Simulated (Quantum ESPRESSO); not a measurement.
# The valence band of MgSe as photoemission sees it, part 2 of 2

Aim: the valence spectrum of MgSe from He I to hard X-rays, and which orbitals make each feature.

Quantum ESPRESSO 7.5; DFT, PBEsol, plane waves, ultrasoft GBRV pseudopotentials, scalar-relativistic (the session's first sound run).

So far. Step 6 (With spin–orbit coupling: self-consistent run): The run ends at a pressure of 0.06 GPa. Step 10 (Another volume: self-consistent run): The run ends at a pressure of 2.83 GPa.

The database entry behind the starting cell differs from later determinations by our own check (0.1 to 0.3 % short, probably kX units), so it need not match the best structure at ambient conditions.

## 12. Projected DOS and spectra

projwfc.in

```
&projwfc
  prefix = 'pes'
  outdir = './tmp'
  filpdos = 'pes'
  ngauss = 0
  degauss = 0.00735
  DeltaE = 0.05
  Emin = -28.83
  Emax = 19.17
/
```

On the command line:

```bash
OMP_NUM_THREADS=1 mpirun -n 4 projwfc.x -nk 4 -in projwfc.in > projwfc.out
```

The job ended after 1 s (4 MPI ranks of Arm Neoverse V2, shared host).

This step gave:

- gap from the DOS mesh: 1.829 eV
- share of occupied states in no projected shell: 0.0201 of the occupied states in the window

This run's widths, added to any smearing of the DOS itself: Gaussian 0.2 eV, Lorentzian 0.1 eV plus 0.03 an eV of depth. The intensity by binding energy, zero at the valence-band maximum; values in % of the maximum within 13 eV:

| binding energy (eV) | 21.2 eV | 40.8 eV | 1486.7 eV | 5950 eV |
| --- | --- | --- | --- | --- |
| -1.0 | 1.20 | 1.23 | 0.949 | 0.462 |
| -0.5 | 2.28 | 2.31 | 1.75 | 0.827 |
| 0.0 | 17.6 | 17.4 | 13.0 | 5.85 |
| 0.5 | 69.1 | 68.2 | 50.7 | 22.8 |
| 1.0 | 96.0 | 95.2 | 70.6 | 31.8 |
| 1.5 | 97.8 | 97.9 | 72.4 | 32.7 |
| 2.0 | 82.4 | 83.8 | 61.9 | 28.4 |
| 2.5 | 56.4 | 58.1 | 43.0 | 19.9 |
| 3.0 | 46.1 | 48.1 | 36.0 | 17.1 |
| 3.5 | 37.6 | 40.6 | 30.7 | 15.1 |
| 4.0 | 66.3 | 72.4 | 53.4 | 25.8 |
| 4.5 | 54.0 | 59.7 | 43.0 | 20.3 |
| 5.0 | 18.9 | 21.7 | 15.2 | 7.15 |
| 5.5 | 3.77 | 4.33 | 3.21 | 1.61 |
| 6.0 | 1.59 | 1.87 | 1.51 | 0.848 |
| 6.5 | 0.964 | 1.20 | 1.07 | 0.668 |
| 7.0 | 0.667 | 0.905 | 0.903 | 0.624 |
| 7.5 | 0.496 | 0.762 | 0.858 | 0.651 |
| 8.0 | 0.386 | 0.704 | 0.899 | 0.736 |
| 8.5 | 0.310 | 0.712 | 1.03 | 0.895 |
| 9.0 | 0.256 | 0.793 | 1.27 | 1.17 |
| 9.5 | 0.215 | 0.985 | 1.74 | 1.64 |
| 10.0 | 0.183 | 1.40 | 2.65 | 2.57 |
| 10.5 | 0.158 | 2.40 | 4.82 | 4.75 |
| 11.0 | - | 5.86 | 12.3 | 12.2 |
| 11.5 | - | 27.5 | 59.2 | 59.3 |
| 12.0 | - | 43.5 | 90.5 | 90.3 |
| 12.5 | - | 22.9 | 43.2 | 42.5 |
| 13.0 | - | 10.3 | 18.1 | 17.7 |
| 13.5 | - | 3.32 | 5.97 | 5.83 |
| 14.0 | - | 1.52 | 2.80 | 2.74 |
| 14.5 | - | 0.920 | 1.70 | 1.65 |

Spectra as before, but with a recipe of its own (widths, and in some runs the light), which changes peak heights and what is resolved: Gaussian 0.2 eV, Lorentzian 0.1 eV plus 0.03 times the binding energy, unpolarised light, analyser at 54.7°, Fermi edge at 300 K; some photon energies differ too.

The two runs compared:

| quantity | this run | base run | difference |
| --- | --- | --- | --- |
| gap from the DOS mesh (eV) | 1.829 | 1.767 | 0.0620 |

One result that differs is the gap from the DOS mesh, 1.83 eV against 1.77 eV.

## 13. Another volume: bands

bands.in

```
&control
  calculation = 'bands'
  prefix = 'pes'
  outdir = './tmp'
  pseudo_dir = './pp'
  verbosity = 'high'
/
&system
  ibrav = 0
  nat = 2
  ntyp = 2
  ecutwfc = 40.0
  ecutrho = 200.0
  occupations = 'smearing'
  nbnd = 16
  smearing = 'fd'
  degauss = 0.00147
/
&electrons
  conv_thr = 1.2e-08
  mixing_beta = 0.5
  electron_maxstep = 120
  diago_full_acc = .true.
/
ATOMIC_SPECIES
Se 78.9710 se_pbesol_v1.uspp.F.UPF
Mg 24.3050 mg_pbesol_v1.4.uspp.F.UPF
CELL_PARAMETERS angstrom
 0.000000000 2.688664403 2.688664403
 2.688664403 0.000000000 2.688664403
 2.688664403 2.688664403 0.000000000
ATOMIC_POSITIONS crystal
Se 0.500000000 0.500000000 0.500000000
Mg 0.000000000 0.000000000 0.000000000
K_POINTS crystal
92
 0.00000000 0.00000000 0.00000000 1
 0.03333333 0.00000000 0.03333333 1
 0.06666667 0.00000000 0.06666667 1
 0.10000000 0.00000000 0.10000000 1
 0.13333333 0.00000000 0.13333333 1
 0.16666667 0.00000000 0.16666667 1
 ! [... 84 more points ...]
 0.50000000 0.01666667 0.51666667 1
 0.50000000 0.00000000 0.50000000 1
```

On the command line:

```bash
OMP_NUM_THREADS=1 mpirun -n 4 pw.x -nk 4 -in bands.in > bands.out
```

It took 8.6 s on 4 MPI ranks; 34 s of CPU time.

Numbers from this step:

```
gap on the path              : 1.829 eV
least direct gap on the path : 2.777 eV
```

Electronic bands along the path, in eV, zero at the valence-band maximum; v1 is the highest filled band, c1 the lowest empty one:

| point | v4 | v3 | v2 | v1 | c1 | c2 |
| --- | --- | --- | --- | --- | --- | --- |
| Γ | -13.21 | 0.00 | 0.00 | 0.00 | 2.78 | 7.33 |
| 0.53 of the way | -12.43 | -3.06 | -1.21 | -1.21 | 3.90 | 4.76 |
| X | -11.63 | -4.53 | -1.91 | -1.91 | 1.83 | 3.72 |
| 0.53 of the way | -11.62 | -4.39 | -2.61 | -1.80 | 2.37 | 4.50 |
| U | -11.63 | -4.02 | -3.54 | -1.54 | 3.03 | 6.25 |
| jump to K | -11.63 | -4.02 | -3.54 | -1.54 | 3.03 | 6.25 |
| 0.47 of the way | -12.37 | -3.58 | -1.88 | -0.38 | 5.39 | 6.57 |
| Γ | -13.21 | 0.00 | 0.00 | 0.00 | 2.78 | 7.33 |
| 0.53 of the way | -12.62 | -3.39 | -0.39 | -0.39 | 4.13 | 6.96 |
| L | -11.98 | -5.22 | -0.64 | -0.64 | 3.75 | 6.10 |
| 0.47 of the way | -11.81 | -4.75 | -2.25 | -1.22 | 4.86 | 5.29 |
| W | -11.59 | -3.54 | -3.54 | -2.70 | 4.68 | 7.07 |
| 0.47 of the way | -11.60 | -4.24 | -2.59 | -2.40 | 3.12 | 5.04 |
| X | -11.63 | -4.53 | -1.91 | -1.91 | 1.83 | 3.72 |

Side by side:

| quantity | this run | base run | difference |
| --- | --- | --- | --- |
| gap on the path (eV) | 1.8294 | 1.7668 | 0.0626 |
| least direct gap on the path (eV) | 2.7766 | 2.4981 | 0.279 |

One result that differs is the least direct gap on the path, 2.78 eV against 2.50 eV.

## 14. Other settings: self-consistent run

The geometry of step 2 again, with the density grid and the solver changed.

This step: DFT, PBEsol, plane waves, ultrasoft GBRV pseudopotentials, scalar-relativistic; changed: diagonalization = "rmm-davidson", ecutrho = 160.0 (Quantum ESPRESSO 7.5).

Other settings are tried.

scf.in

```
&control
  calculation = 'scf'
  prefix = 'pes'
  outdir = './tmp'
  pseudo_dir = './pp'
  tprnfor = .true.
  tstress = .true.
/
&system
  ibrav = 0
  nat = 2
  ntyp = 2
  ecutwfc = 40.0
  ecutrho = 160.0
  occupations = 'smearing'
  nbnd = 16
  smearing = 'fd'
  degauss = 0.00147
/
&electrons
  conv_thr = 1.2e-08
  mixing_beta = 0.5
  electron_maxstep = 120
  diagonalization = 'rmm-davidson'
/
ATOMIC_SPECIES
Se 78.9710 se_pbesol_v1.uspp.F.UPF
Mg 24.3050 mg_pbesol_v1.4.uspp.F.UPF
CELL_PARAMETERS angstrom
 0.000000000 2.725500000 2.725500000
 2.725500000 0.000000000 2.725500000
 2.725500000 2.725500000 0.000000000
ATOMIC_POSITIONS crystal
Se 0.500000000 0.500000000 0.500000000
Mg 0.000000000 0.000000000 0.000000000
K_POINTS automatic
10 10 10 0 0 0
```

On the command line:

```bash
OMP_NUM_THREADS=1 mpirun -n 4 pw.x -nk 4 -in scf.in > scf.out
```

Run time: 3.9 s. Hardware: 4 MPI ranks; 15 s of CPU time.

Residual by cycle:

cycle, log10 residual and a bar from the least value:
```
        1        0.3 ##############################
        2       -1.0 #########################
        3       -1.9 ######################
        4       -3.3 #################
        5       -5.2 ##########
        6       -6.2 ######
        7       -7.8
```

The run finished with changed settings (diagonalization = "rmm-davidson" and ecutrho = 160.0); it serves as a test.

## 15. Other settings: levels for the DOS

nscf.in

```
&control
  calculation = 'nscf'
  prefix = 'pes'
  outdir = './tmp'
  pseudo_dir = './pp'
  verbosity = 'high'
/
&system
  ibrav = 0
  nat = 2
  ntyp = 2
  ecutwfc = 40.0
  ecutrho = 160.0
  occupations = 'smearing'
  nbnd = 16
  smearing = 'fd'
  degauss = 0.00147
/
&electrons
  conv_thr = 1.2e-08
  mixing_beta = 0.5
  electron_maxstep = 120
  diagonalization = 'rmm-davidson'
  diago_full_acc = .true.
/
ATOMIC_SPECIES
Se 78.9710 se_pbesol_v1.uspp.F.UPF
Mg 24.3050 mg_pbesol_v1.4.uspp.F.UPF
CELL_PARAMETERS angstrom
 0.000000000 2.725500000 2.725500000
 2.725500000 0.000000000 2.725500000
 2.725500000 2.725500000 0.000000000
ATOMIC_POSITIONS crystal
Se 0.500000000 0.500000000 0.500000000
Mg 0.000000000 0.000000000 0.000000000
K_POINTS automatic
14 14 14 0 0 0
```

On the command line:

```bash
OMP_NUM_THREADS=1 mpirun -n 4 pw.x -nk 4 -in nscf.in > nscf.out
```

Run time: 10 s. Hardware: 4 MPI ranks; 40 s of CPU time.

The run finished with changed settings (diagonalization = "rmm-davidson" and ecutrho = 160.0); it serves as a test.

## 16. Projected DOS and spectra

Changes to projwfc.in since step 12:

```diff
@@ -7,4 +7,4 @@
   DeltaE = 0.05
-  Emin = -28.83
-  Emax = 19.17
+  Emin = -28.82
+  Emax = 19.18
 /
```

On the command line:

```bash
OMP_NUM_THREADS=1 mpirun -n 4 projwfc.x -nk 4 -in projwfc.in > projwfc.out
```

Wall time 1 s (4 MPI ranks); 3.8 s of CPU time.

The run finished with changed settings (diagonalization = "rmm-davidson" and ecutrho = 160.0); it serves as a test.

The two runs compared:

| quantity | this run | sound run | difference |
| --- | --- | --- | --- |
| share of occupied states in no projected shell (of the occupied states in the window) | 0.0203 | 0.0204 | -1.0e-4 |

## 17. Other settings: self-consistent run

Against step 2, at the same geometry, the occupations, the smearing width and the k-mesh change.

This step: DFT, PBEsol, plane waves, ultrasoft GBRV pseudopotentials, scalar-relativistic; changed: K_POINTS = [7, 7, 7], smearing = "mp", degauss = 0.01029 (Quantum ESPRESSO 7.5).

Changes to scf.in since step 14:

```diff
@@ -13,7 +13,7 @@
   ecutwfc = 40.0
-  ecutrho = 160.0
+  ecutrho = 200.0
   occupations = 'smearing'
   nbnd = 16
-  smearing = 'fd'
-  degauss = 0.00147
+  smearing = 'mp'
+  degauss = 0.01029
 /
@@ -23,3 +23,2 @@
   electron_maxstep = 120
-  diagonalization = 'rmm-davidson'
 /
@@ -36,2 +35,2 @@
 K_POINTS automatic
-10 10 10 0 0 0
+7 7 7 0 0 0
```

On the command line:

```bash
OMP_NUM_THREADS=1 mpirun -n 4 pw.x -nk 4 -in scf.in > scf.out
```

Wall time 2.5 s (4 MPI ranks).

Residual by cycle:

cycle, log10 residual and a bar from the least value:
```
        1        0.3 ##############################
        2       -1.0 ##########################
        3       -1.9 #######################
        4       -3.4 #################
        5       -4.9 ############
        6       -6.1 ########
        7       -8.3
```

The run finished with changed settings (K_POINTS = [7, 7, 7], smearing = "mp" and degauss = 0.01029); it serves as a test.

## 18. Other settings: levels for the DOS

This step: DFT, PBEsol, plane waves, ultrasoft GBRV pseudopotentials, scalar-relativistic (Quantum ESPRESSO 7.5).

Changes to nscf.in since step 15:

```diff
@@ -12,7 +12,7 @@
   ecutwfc = 40.0
-  ecutrho = 160.0
+  ecutrho = 200.0
   occupations = 'smearing'
   nbnd = 16
-  smearing = 'fd'
-  degauss = 0.00147
+  smearing = 'mp'
+  degauss = 0.01029
 /
@@ -22,3 +22,2 @@
   electron_maxstep = 120
-  diagonalization = 'rmm-davidson'
   diago_full_acc = .true.
```

On the command line:

```bash
OMP_NUM_THREADS=1 mpirun -n 4 pw.x -nk 4 -in nscf.in > nscf.out
```

It took 10 s on 4 MPI ranks; 40 s of CPU time.

The run finished; it serves as a test, and its numbers are not taken as the result.

## 19. Projected DOS and spectra

This step: DFT, PBEsol, plane waves, ultrasoft GBRV pseudopotentials, scalar-relativistic; changed: K_POINTS = [7, 7, 7], smearing = "mp", degauss = 0.01029 (Quantum ESPRESSO 7.5).

Changes to projwfc.in since step 16:

```diff
@@ -7,4 +7,4 @@
   DeltaE = 0.05
-  Emin = -28.82
-  Emax = 19.18
+  Emin = -28.8
+  Emax = 19.2
 /
```

On the command line:

```bash
OMP_NUM_THREADS=1 mpirun -n 4 projwfc.x -nk 4 -in projwfc.in > projwfc.out
```

It took 1 s on 4 MPI ranks.

The run finished with changed settings (K_POINTS = [7, 7, 7], smearing = "mp" and degauss = 0.01029); it serves as a test.

Side by side:

| quantity | this run | sound run | difference |
| --- | --- | --- | --- |
| gap from the DOS mesh (eV) | 1.765 | 1.767 | -0.00200 |
| share of occupied states in no projected shell (of the occupied states in the window) | 0.0203 | 0.0204 | -1.0e-4 |

## 20. Outcome

| Item | Value |
| --- | --- |
| least gap on the mesh and the path | 1.77 eV |
| strongest listed peak within 13 eV of the zero, at 1486.7 eV | 11.7 eV binding, mostly Se 4s |
| strongest listed peak within 13 eV of the zero, at 21.2 eV | 1.2 eV binding, mostly Se 4p |
| PBEsol | gap 1.77 eV, highest Al Kα peak within 13 eV at 11.7 eV (Se 4s) |
| spin–orbit | gap 1.63 eV, highest Al Kα peak within 13 eV at 11.8 eV (Se 4s) |
| volume × 0.96 | gap 1.83 eV, highest Al Kα peak within 13 eV at 11.8 eV (Se 4s) |

MgSe is an insulator or semiconductor at the base level (gap 1.77 eV), and its valence spectrum changes with photon energy as the shells' cross sections do. At 21.2 eV the valence spectrum has its highest listed peaks within 10.2 eV at 1.2 eV (Se 4p) and 4.0 eV (Se 4p). At 1486.7 eV the valence spectrum has its highest listed peaks within 13 eV at 1.2 eV (Se 4p), 4.0 eV (Se 4p) and 11.7 eV (Se 4s). The shell named is the one with most of the intensity, cross sections included, not always the one with most states there. In the main run, from 1486.7 eV towards hard X-rays the Se 4s share grows by 23 points, as its cross section falls more slowly with photon energy than those of the shells it gains on. With spin-orbit coupling on, the gap moves from 1.77 to 1.63 eV. With spin-orbit coupling on, the gap on the path moves from 1.77 to 1.63 eV. With volume scaled by 0.96, the gap moves from 1.77 to 1.83 eV. With volume scaled by 0.96, the gap on the path moves from 1.77 to 1.83 eV. At 21.2 eV the area is led by Se 4p (99 %), at 8047.8 eV by Se 4s (57 %), a shell that the model's window at 21.2 eV leaves out. These are Kohn–Sham levels; self-energy shifts and satellites are missing. Each run has its own recipe for the spectra (widths, photon energies, in some runs the light), so peak heights and places can differ between runs for that reason too. Semilocal Kohn–Sham gaps are too small as a rule.

[Logs are printed without paths, hosts, clocks, repeated set-up lines and the standing remarks that a program may print on its own settings, such as how far it seeks lower states.]

[Hosts, paths, dates, database ids (printed as entryN), source tags and the programs' standing remarks are cut or masked in the printed files.]

[Maps of the electrostatic potential energy from the unnamed code leave out the sawtooth potential of an applied field or a dipole correction, so their vacuum need not be flat; work functions include it.]

[Peak lists hold at most the 14 tallest peaks of each spectrum; further lines can be left out.]
